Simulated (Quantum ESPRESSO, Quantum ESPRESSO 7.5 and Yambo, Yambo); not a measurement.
## Quasiparticle gap of CF (chair-type functionalised monolayer) in Yambo

Wanted: ground state, empty states, screening and self-energy for CF (chair-type functionalised monolayer).

Method: PBE and many-body steps on it, plane waves, in Quantum ESPRESSO 7.5 and Yambo 5.3.0.

**What was measured.**

- Gap 3 eV: optical gap from absorption onset; lower bound for the real band gap; optical absorption spectroscopy; monolayer (highly fluorinated graphene on quartz, XeF2 at 70 C) (“Fluorographene: Two Dimensional Counterpart of Teflon”, 2010, arxiv:1006.3016).

### 1. Set-up

The cell holds 4 atoms: 2 C and 2 F. Its edges and angles: a = 2.606 Å, b = 2.606 Å, c = 15.000 Å, α = 90.0°, β = 90.0°, γ = 120.0°. Vacuum lies along c.

The structure was relaxed with PBE. The runs that relaxed it are not among those shown.

### 2. Ground state

This step: Quantum ESPRESSO 7.5; DFT, PBE, plane waves, norm-conserving pseudopotentials.

The ground-state density comes first.

Input file pw.in:

```
&control
  calculation = 'scf'
  prefix = 'x'
  outdir = 'o'
  pseudo_dir = 'pseudo'
/
&system
  ibrav = 0
  nat = 4
  ntyp = 2
  ecutwfc = 74.0
  nbnd = 17
  force_symmorphic = .true.
/
&electrons
  conv_thr = 1e-10
  electron_maxstep = 80
  mixing_beta = 0.5
/
ATOMIC_SPECIES
  C 12.011 C.upf
  F 18.998 F.upf
CELL_PARAMETERS angstrom
  2.6063234569 -0.0000000002 0.0000000000
  -1.3031617282 2.2571423242 0.0000000000
  0.0000000000 0.0000000000 15.0000000000
ATOMIC_POSITIONS crystal
  C 0.3333333333 0.6666666667 0.5163895767
  C 0.6666666667 0.3333333333 0.4836104233
  F 0.3333333333 0.6666666667 0.6078486661
  F 0.6666666667 0.3333333333 0.3921513339
K_POINTS automatic
  15 15 1 0 0 0
```

Run with:

```
$ OMP_NUM_THREADS=1 mpirun -n 4 pw.x -nk 4 -in pw.in > pw.out
```

The log of the run:

```text
Program PWSCF v.7.5 starts

     This program is part of the open-source Quantum ESPRESSO suite
     for quantum simulation of materials; please cite
         "P. Giannozzi et al., J. Phys.:Condens. Matter 21 395502 (2009);
         "P. Giannozzi et al., J. Phys.:Condens. Matter 29 465901 (2017);
         "P. Giannozzi et al., J. Chem. Phys. 152 154105 (2020);
     in publications or presentations arising from this work. More details at
     Message from routine setup:
     using ibrav=0 with symmetry is DISCOURAGED, use correct ibrav instead

     G-vector sticks info

     bravais-lattice index     =            0
     lattice parameter (alat)  =       4.9252  a.u.
     unit-cell volume          =     595.4909 (a.u.)^3
     number of atoms/cell      =            4
     number of atomic types    =            2
     number of electrons       =        22.00
     number of Kohn-Sham states=           17
     kinetic-energy cutoff     =      74.0000  Ry
     charge density cutoff     =     296.0000  Ry
     scf convergence threshold =      1.0E-10
     mixing beta               =       0.5000
     number of iterations used =            8  plain     mixing
     Exchange-correlation= PBE
                           (   1   4   3   4   0   0   0)

     celldm(1)=   4.925238  celldm(2)=   0.000000  celldm(3)=   0.000000
     celldm(4)=   0.000000  celldm(5)=   0.000000  celldm(6)=   0.000000

     crystal axes: (cart. coord. in units of alat)
               a(1) = (   1.000000  -0.000000   0.000000 )
               a(2) = (  -0.500000   0.866025   0.000000 )
               a(3) = (   0.000000   0.000000   5.755233 )

     reciprocal axes: (cart. coord. in units 2 pi/alat)
               b(1) = (  1.000000  0.577350 -0.000000 )
               b(2) = (  0.000000  1.154701 -0.000000 )
               b(3) = ( -0.000000 -0.000000  0.173755 )
     Pseudo is Norm-conserving + core correction, Zval =  4.0
     Generated using ONCVPSP code by D. R. Hamann
     Using radial grid of 1248 points,  4 beta functions with:
     Pseudo is Norm-conserving + core correction, Zval =  7.0
     Generated using ONCVPSP code by D. R. Hamann
     Using radial grid of  832 points,  5 beta functions with:
     C                 4.00    12.01100     C ( 1.00)
     F                 7.00    18.99800     F ( 1.00)

     12 Sym. Ops., with inversion, found

   Cartesian axes

     site n.     atom                  positions (alat units)
         1        C      tau(   1) = (   0.0000000   0.5773503   2.9719426  )
         2        C      tau(   2) = (   0.5000000   0.2886751   2.7832909  )
         3        F      tau(   3) = (   0.0000000   0.5773503   3.4983110  )
         4        F      tau(   4) = (   0.5000000   0.2886751   2.2569225  )

     number of k points=    27
                       cart. coord. in units 2pi/alat
        k(    1) = (   0.0000000   0.0000000   0.0000000), wk =   0.0088889
        k(    2) = (   0.0000000   0.0769800   0.0000000), wk =   0.0533333
        k(    3) = (   0.0000000   0.1539601   0.0000000), wk =   0.0533333
        k(    4) = (   0.0000000   0.2309401   0.0000000), wk =   0.0533333
        k(    5) = (   0.0000000   0.3079201   0.0000000), wk =   0.0533333
        k(    6) = (   0.0000000   0.3849002   0.0000000), wk =   0.0533333
        k(    7) = (   0.0000000   0.4618802   0.0000000), wk =   0.0533333
        k(    8) = (   0.0000000   0.5388603   0.0000000), wk =   0.0533333
        k(    9) = (   0.0666667   0.1154701   0.0000000), wk =   0.0533333
        k(   10) = (   0.0666667   0.1924501   0.0000000), wk =   0.1066667
     [... 15 further rows ...]
        k(   26) = (   0.2666667   0.5388603   0.0000000), wk =   0.1066667
        k(   27) = (   0.3333333   0.5773503   0.0000000), wk =   0.0177778

     Dense  grid:    51425 G-vectors     FFT dimensions: (  27,  27, 160)

     Initial potential from superposition of free atoms

     starting charge      21.9999, renormalised to      22.0000
     Starting wfcs are   16 randomized atomic wfcs +    1 random wfcs

     per-process dynamical memory:    44.9 Mb

     Self-consistent Calculation

     iteration #  1     ecut=    74.00 Ry     beta= 0.50

     Threshold (ethr) on eigenvalues was too large:
     Diagonalizing with lowered threshold

     total energy              =    -122.58802597 Ry
     estimated scf accuracy    <       0.19187084 Ry

     iteration #  2     ecut=    74.00 Ry     beta= 0.50

     total energy              =    -122.60274482 Ry
     estimated scf accuracy    <       0.03625382 Ry

     iteration #  3     ecut=    74.00 Ry     beta= 0.50

     total energy              =    -122.60734197 Ry
     estimated scf accuracy    <       0.00747990 Ry

     iteration #  4     ecut=    74.00 Ry     beta= 0.50

     total energy              =    -122.60807763 Ry
     estimated scf accuracy    <       0.00021769 Ry

     iteration #  5     ecut=    74.00 Ry     beta= 0.50

     total energy              =    -122.60809798 Ry
     estimated scf accuracy    <       0.00001795 Ry

     iteration #  6     ecut=    74.00 Ry     beta= 0.50

     total energy              =    -122.60810090 Ry
     estimated scf accuracy    <       0.00000034 Ry

     iteration #  7     ecut=    74.00 Ry     beta= 0.50

     total energy              =    -122.60810099 Ry
     estimated scf accuracy    <       0.00000002 Ry

     iteration #  8     ecut=    74.00 Ry     beta= 0.50

     total energy              =    -122.60810099 Ry
     estimated scf accuracy    <          9.8E-10 Ry

     iteration #  9     ecut=    74.00 Ry     beta= 0.50

     End of self-consistent calculation

          k = 0.0000 0.0000 0.0000 (  6437 PWs)   bands (ev):

   -28.4355 -27.9353 -19.1558 -11.9586  -9.0002  -7.1571  -7.1571  -5.9912
    -5.9912  -2.8990  -2.8990   0.3004   4.4295   4.4868   4.4868   4.8918
     5.9598

          k = 0.0000 0.0770 0.0000 (  6425 PWs)   bands (ev):

   -28.3968 -27.9076 -19.0879 -11.9231  -9.0324  -7.4555  -7.2534  -6.0679
    -6.0069  -3.2040  -3.0067   0.5479   4.4756   4.6118   4.7826   5.0447
     6.0863

          k = 0.0000 0.1540 0.0000 (  6409 PWs)   bands (ev):

   -28.2852 -27.8286 -18.8845 -11.8247  -9.1451  -8.2342  -7.5156  -6.2836
    -6.0556  -3.9083  -3.2682   1.0770   4.5727   4.9680   5.5121   5.5721
     6.4552

          k = 0.0000 0.2309 0.0000 (  6406 PWs)   bands (ev):

     [... further k-points ...]

     highest occupied, lowest unoccupied level (ev):    -2.8990    0.3004

!    total energy              =    -122.60810099 Ry
     estimated scf accuracy    <          6.6E-11 Ry

     The total energy is the sum of the following terms:
     one-electron contribution =    -678.58838291 Ry
     hartree contribution      =     346.16364176 Ry
     xc contribution           =     -30.58155396 Ry
     ewald contribution        =     240.39819411 Ry

     convergence has been achieved in   9 iterations

     XML data file, charge density, pseudopotentials, collected wavefunctions

=------------------------------------------------------------------------------=
   JOB DONE.
=------------------------------------------------------------------------------=
```

Elapsed: 11 s, on 4 MPI ranks of Arm Neoverse V2, shared host; peak memory 0.34 GiB.

Numbers from this step:

| Item | Value |
| --- | --- |
| total energy | -1668.1682 eV |
| gap | 3.199 eV |
| k of the valence top | 0, 0, 0 |
| k of the conduction bottom | 0, 0, 0 |
| least direct gap | 3.199 eV |

The gap is direct, at Γ.

### 3. Bands along the symmetry lines

The cheap functional maps the bands first; the places of the edges decide which points the dearer methods must see.

Input file pw.in:

```
&control
  calculation = 'bands'
  prefix = 'x'
  outdir = 'o'
  pseudo_dir = 'pseudo'
/
&system
  ibrav = 0
  nat = 4
  ntyp = 2
  ecutwfc = 74.0
  nbnd = 17
  force_symmorphic = .true.
/
&electrons
  conv_thr = 1e-9
  electron_maxstep = 80
  diago_full_acc = .true.
  diago_thr_init = 5e-6
/
ATOMIC_SPECIES
  C 12.011 C.upf
  F 18.998 F.upf
CELL_PARAMETERS angstrom
  2.6063234569 -0.0000000002 0.0000000000
  -1.3031617282 2.2571423242 0.0000000000
  0.0000000000 0.0000000000 15.0000000000
ATOMIC_POSITIONS crystal
  C 0.3333333333 0.6666666667 0.5163895767
  C 0.6666666667 0.3333333333 0.4836104233
  F 0.3333333333 0.6666666667 0.6078486661
  F 0.6666666667 0.3333333333 0.3921513339
K_POINTS crystal
  25
  0.00000000 0.00000000 0.00000000 1
  0.06250000 0.00000000 0.00000000 1
  0.12500000 0.00000000 0.00000000 1
  0.18750000 0.00000000 0.00000000 1
  0.25000000 0.00000000 0.00000000 1
  0.31250000 0.00000000 0.00000000 1
  0.37500000 0.00000000 0.00000000 1
  0.43750000 0.00000000 0.00000000 1
  0.50000000 0.00000000 0.00000000 1
  0.47916667 0.04166667 0.00000000 1
  0.45833333 0.08333333 0.00000000 1
  0.43750000 0.12500000 0.00000000 1
  0.41666666 0.16666666 0.00000000 1
  0.39583333 0.20833333 0.00000000 1
  0.37500000 0.25000000 0.00000000 1
  0.35416666 0.29166666 0.00000000 1
  0.33333333 0.33333333 0.00000000 1
  0.29166666 0.29166666 0.00000000 1
  0.25000000 0.25000000 0.00000000 1
  0.20833333 0.20833333 0.00000000 1
  0.16666666 0.16666666 0.00000000 1
  0.12500000 0.12500000 0.00000000 1
  0.08333333 0.08333333 0.00000000 1
  0.04166667 0.04166667 0.00000000 1
  0.00000000 0.00000000 0.00000000 1
```

The log of the run:

```text
[banner, memory and clock lines left out]
Program PWSCF v.7.5 starts

     Atomic positions and unit cell read from directory:
     o/x.save/

     Message from routine setup:
     using ibrav=0 with symmetry is DISCOURAGED, use correct ibrav instead

     G-vector sticks info

     bravais-lattice index     =            0
     lattice parameter (alat)  =       4.9252  a.u.
     unit-cell volume          =     595.4909 (a.u.)^3
     number of atoms/cell      =            4
     number of atomic types    =            2
     number of electrons       =        22.00
     number of Kohn-Sham states=           17
     kinetic-energy cutoff     =      74.0000  Ry
     charge density cutoff     =     296.0000  Ry
     Exchange-correlation= PBE
                           (   1   4   3   4   0   0   0)

     celldm(1)=   4.925238  celldm(2)=   0.000000  celldm(3)=   0.000000
     celldm(4)=   0.000000  celldm(5)=   0.000000  celldm(6)=   0.000000

     crystal axes: (cart. coord. in units of alat)
               a(1) = (   1.000000  -0.000000   0.000000 )
               a(2) = (  -0.500000   0.866025   0.000000 )
               a(3) = (   0.000000   0.000000   5.755233 )

     reciprocal axes: (cart. coord. in units 2 pi/alat)
               b(1) = (  1.000000  0.577350 -0.000000 )
               b(2) = (  0.000000  1.154701 -0.000000 )
               b(3) = ( -0.000000 -0.000000  0.173755 )
     Pseudo is Norm-conserving + core correction, Zval =  4.0
     Generated using ONCVPSP code by D. R. Hamann
     Using radial grid of 1248 points,  4 beta functions with:
     Pseudo is Norm-conserving + core correction, Zval =  7.0
     Generated using ONCVPSP code by D. R. Hamann
     Using radial grid of  832 points,  5 beta functions with:
     C                 4.00    12.01100     C ( 1.00)
     F                 7.00    18.99800     F ( 1.00)

     12 Sym. Ops., with inversion, found

   Cartesian axes

     site n.     atom                  positions (alat units)
         1        C      tau(   1) = (   0.0000000   0.5773503   2.9719426  )
         2        C      tau(   2) = (   0.5000000   0.2886751   2.7832909  )
         3        F      tau(   3) = (   0.0000000   0.5773503   3.4983110  )
         4        F      tau(   4) = (   0.5000000   0.2886751   2.2569225  )

     number of k points=    25
                       cart. coord. in units 2pi/alat
        k(    1) = (   0.0000000   0.0000000   0.0000000), wk =   0.0800000
        k(    2) = (   0.0625000   0.0360844   0.0000000), wk =   0.0800000
        k(    3) = (   0.1250000   0.0721688   0.0000000), wk =   0.0800000
[...]
[... 13 further rows ...]
        k(   24) = (   0.0416667   0.0721688   0.0000000), wk =   0.0800000
        k(   25) = (   0.0000000   0.0000000   0.0000000), wk =   0.0800000

     Dense  grid:    51425 G-vectors     FFT dimensions: (  27,  27, 160)

     The potential is recalculated from file :
     o/x.save/charge-density

     Starting wfcs are   16 randomized atomic wfcs +    1 random wfcs

     Band Structure Calculation

     End of band structure calculation

          k = 0.0000 0.0000 0.0000 (  6437 PWs)   bands (ev):

   -28.4356 -27.9353 -19.1558 -11.9587  -9.0002  -7.1572  -7.1572  -5.9912
    -5.9912  -2.8990  -2.8990   0.3004   4.4295   4.4869   4.4869   4.8918
     5.9599

          k = 0.0625 0.0361 0.0000 (  6421 PWs)   bands (ev):

   -28.4015 -27.9110 -19.0961 -11.9274  -9.0284  -7.4205  -7.2420  -6.0587
[...]
6.0711

          k = 0.1250 0.0722 0.0000 (  6409 PWs)   bands (ev):

[...]
6.3967

[...]
k = 0.0417 0.0722 0.0000 (  6429 PWs)   bands (ev):

[...]
6.1079

          k = 0.0000 0.0000 0.0000 (  6437 PWs)   bands (ev):

   -28.4356 -27.9353 -19.1558 -11.9587  -9.0002  -7.1572  -7.1572  -5.9912
    -5.9912  -2.8990  -2.8990   0.3004   4.4295   4.4869   4.4869   4.8918
     5.9598

     XML data file, pseudopotentials, collected wavefunctions
```

Elapsed: 3.8 s, on 4 MPI ranks; peak memory 0.24 GiB; 15 s of CPU time.

Numbers from this step:

```
gap                        : 3.199 eV
k of the valence top       : 0, 0, 0
k of the conduction bottom : 0, 0, 0
least direct gap           : 3.199 eV
```

The gap is 3.199 eV, as in the run before at this level.

Electronic bands along the path, in eV, zero at the top of the highest filled band:

| point | band 8 | band 9 | band 10 | band 11 | band 12 | band 13 | band 14 | band 15 |
| --- | --- | --- | --- | --- | --- | --- | --- | --- |
| Γ | -3.09 | -3.09 | 0.00 | 0.00 | 3.20 | 7.33 | 7.39 | 7.39 |
| halfway | -3.92 | -3.31 | -2.44 | -0.89 | 4.83 | 7.78 | 9.05 | 9.74 |
| M | -4.58 | -4.03 | -3.55 | -1.41 | 5.46 | 8.73 | 8.98 | 12.68 |
| halfway | -4.76 | -3.86 | -3.67 | -2.16 | 7.38 | 9.14 | 9.53 | 11.82 |
| K | -4.99 | -3.63 | -3.63 | -2.95 | 8.92 | 8.92 | 11.01 | 12.42 |
| halfway | -3.83 | -3.81 | -2.47 | -1.50 | 5.65 | 8.79 | 9.65 | 9.71 |
| Γ | -3.09 | -3.09 | 0.00 | 0.00 | 3.20 | 7.33 | 7.39 | 7.39 |

### 4. Empty states on the mesh, 9×9×1 mesh, 52 bands

The sums over transitions need many empty states on a uniform mesh; this step solves for them.

Input file pw.in:

```
&control
  calculation = 'nscf'
  prefix = 'x'
  outdir = 'o'
  pseudo_dir = 'pseudo'
/
&system
  ibrav = 0
  nat = 4
  ntyp = 2
  ecutwfc = 74.0
  nbnd = 52
  force_symmorphic = .true.
/
&electrons
  conv_thr = 1e-9
  electron_maxstep = 80
  diago_full_acc = .true.
  diago_thr_init = 5e-6
/
ATOMIC_SPECIES
  C 12.011 C.upf
  F 18.998 F.upf
CELL_PARAMETERS angstrom
  2.6063234569 -0.0000000002 0.0000000000
  -1.3031617282 2.2571423242 0.0000000000
  0.0000000000 0.0000000000 15.0000000000
ATOMIC_POSITIONS crystal
  C 0.3333333333 0.6666666667 0.5163895767
  C 0.6666666667 0.3333333333 0.4836104233
  F 0.3333333333 0.6666666667 0.6078486661
  F 0.6666666667 0.3333333333 0.3921513339
K_POINTS automatic
  9 9 1 0 0 0
```

The log of the run:

```text
[banner, memory and clock lines left out]
Program PWSCF v.7.5 starts

     Atomic positions and unit cell read from directory:
     o/x.save/

     Message from routine setup:
     using ibrav=0 with symmetry is DISCOURAGED, use correct ibrav instead

     G-vector sticks info

     bravais-lattice index     =            0
     lattice parameter (alat)  =       4.9252  a.u.
     unit-cell volume          =     595.4909 (a.u.)^3
     number of atoms/cell      =            4
     number of atomic types    =            2
     number of electrons       =        22.00
     number of Kohn-Sham states=           52
     kinetic-energy cutoff     =      74.0000  Ry
     charge density cutoff     =     296.0000  Ry
     Exchange-correlation= PBE
                           (   1   4   3   4   0   0   0)

     celldm(1)=   4.925238  celldm(2)=   0.000000  celldm(3)=   0.000000
     celldm(4)=   0.000000  celldm(5)=   0.000000  celldm(6)=   0.000000

     crystal axes: (cart. coord. in units of alat)
               a(1) = (   1.000000  -0.000000   0.000000 )
               a(2) = (  -0.500000   0.866025   0.000000 )
               a(3) = (   0.000000   0.000000   5.755233 )

     reciprocal axes: (cart. coord. in units 2 pi/alat)
               b(1) = (  1.000000  0.577350 -0.000000 )
               b(2) = (  0.000000  1.154701 -0.000000 )
               b(3) = ( -0.000000 -0.000000  0.173755 )
     Pseudo is Norm-conserving + core correction, Zval =  4.0
     Generated using ONCVPSP code by D. R. Hamann
     Using radial grid of 1248 points,  4 beta functions with:
     Pseudo is Norm-conserving + core correction, Zval =  7.0
     Generated using ONCVPSP code by D. R. Hamann
     Using radial grid of  832 points,  5 beta functions with:
     C                 4.00    12.01100     C ( 1.00)
     F                 7.00    18.99800     F ( 1.00)

     12 Sym. Ops., with inversion, found

   Cartesian axes

     site n.     atom                  positions (alat units)
         1        C      tau(   1) = (   0.0000000   0.5773503   2.9719426  )
         2        C      tau(   2) = (   0.5000000   0.2886751   2.7832909  )
         3        F      tau(   3) = (   0.0000000   0.5773503   3.4983110  )
         4        F      tau(   4) = (   0.5000000   0.2886751   2.2569225  )

     number of k points=    12
                       cart. coord. in units 2pi/alat
        k(    1) = (   0.0000000   0.0000000   0.0000000), wk =   0.0246914
        k(    2) = (   0.0000000   0.1283001   0.0000000), wk =   0.1481481
        k(    3) = (   0.0000000   0.2566001   0.0000000), wk =   0.1481481
[...]
k(   11) = (   0.2222222   0.5132002   0.0000000), wk =   0.2962963
        k(   12) = (   0.3333333   0.5773503   0.0000000), wk =   0.0493827

     Dense  grid:    51425 G-vectors     FFT dimensions: (  27,  27, 160)

     The potential is recalculated from file :
     o/x.save/charge-density

     Starting wfcs are   16 randomized atomic wfcs +   36 random wfcs

     Band Structure Calculation

     End of band structure calculation

          k = 0.0000 0.0000 0.0000 (  6437 PWs)   bands (ev):

   -28.4356 -27.9353 -19.1558 -11.9587  -9.0002  -7.1572  -7.1572  -5.9912
    -5.9912  -2.8990  -2.8990   0.3004   4.4295   4.4869   4.4869   4.8918
     5.9598   7.5640   8.7883   9.4543  11.1383  11.8398  12.2513  14.7651
[...]
34.4177  34.8463  34.8463  35.0310

          k = 0.0000 0.1283 0.0000 (  6411 PWs)   bands (ev):

[...]
33.4751  33.9027  35.0092  35.0327

          k = 0.0000 0.2566 0.0000 (  6400 PWs)   bands (ev):

[...]
24.5202  24.7836  25.8984  26.6711  27.3451  27.7532  28.1183  28.8098
    28.9299  29.2795  29.6234  29.9726  30.6903  30.9499  31.8360  31.9505
    33.4093  33.6320  33.6598  34.0274

          k = 0.0000 0.3849 0.0000 (  6394 PWs)   bands (ev):

     [... further k-points ...]

     highest occupied, lowest unoccupied level (ev):    -2.8990    0.3004

     XML data file, pseudopotentials, collected wavefunctions
```

The job ended after 6.2 s (4 MPI ranks; peak memory 0.33 GiB; 25 s of CPU time).

This step gave:

```
gap                                                           : 3.199 eV
k of the valence top                                          : 0, 0, 0
k of the conduction bottom                                    : 0, 0, 0
least direct gap                                              : 3.199 eV
k points computed                                             : 12
lowest point of the top converged band, above the valence top : 36.03 eV
```

On this mesh the gap is 3.199 eV.

[end of part 1 of 2]

[Paths, hosts, dates, memory and timing lines, banners, echoed tables and standing remarks are left out of the program output.]

[Logs are printed without paths, hosts, clocks, repeated set-up lines and the standing remarks that a program may print on its own settings, such as how far it seeks lower states.]

[Runs of the session that timed out or met a known fault of the program may be left out.]

[Hosts, paths, dates, database ids (printed as entryN), source tags and the programs' standing remarks are cut or masked in the printed files.]
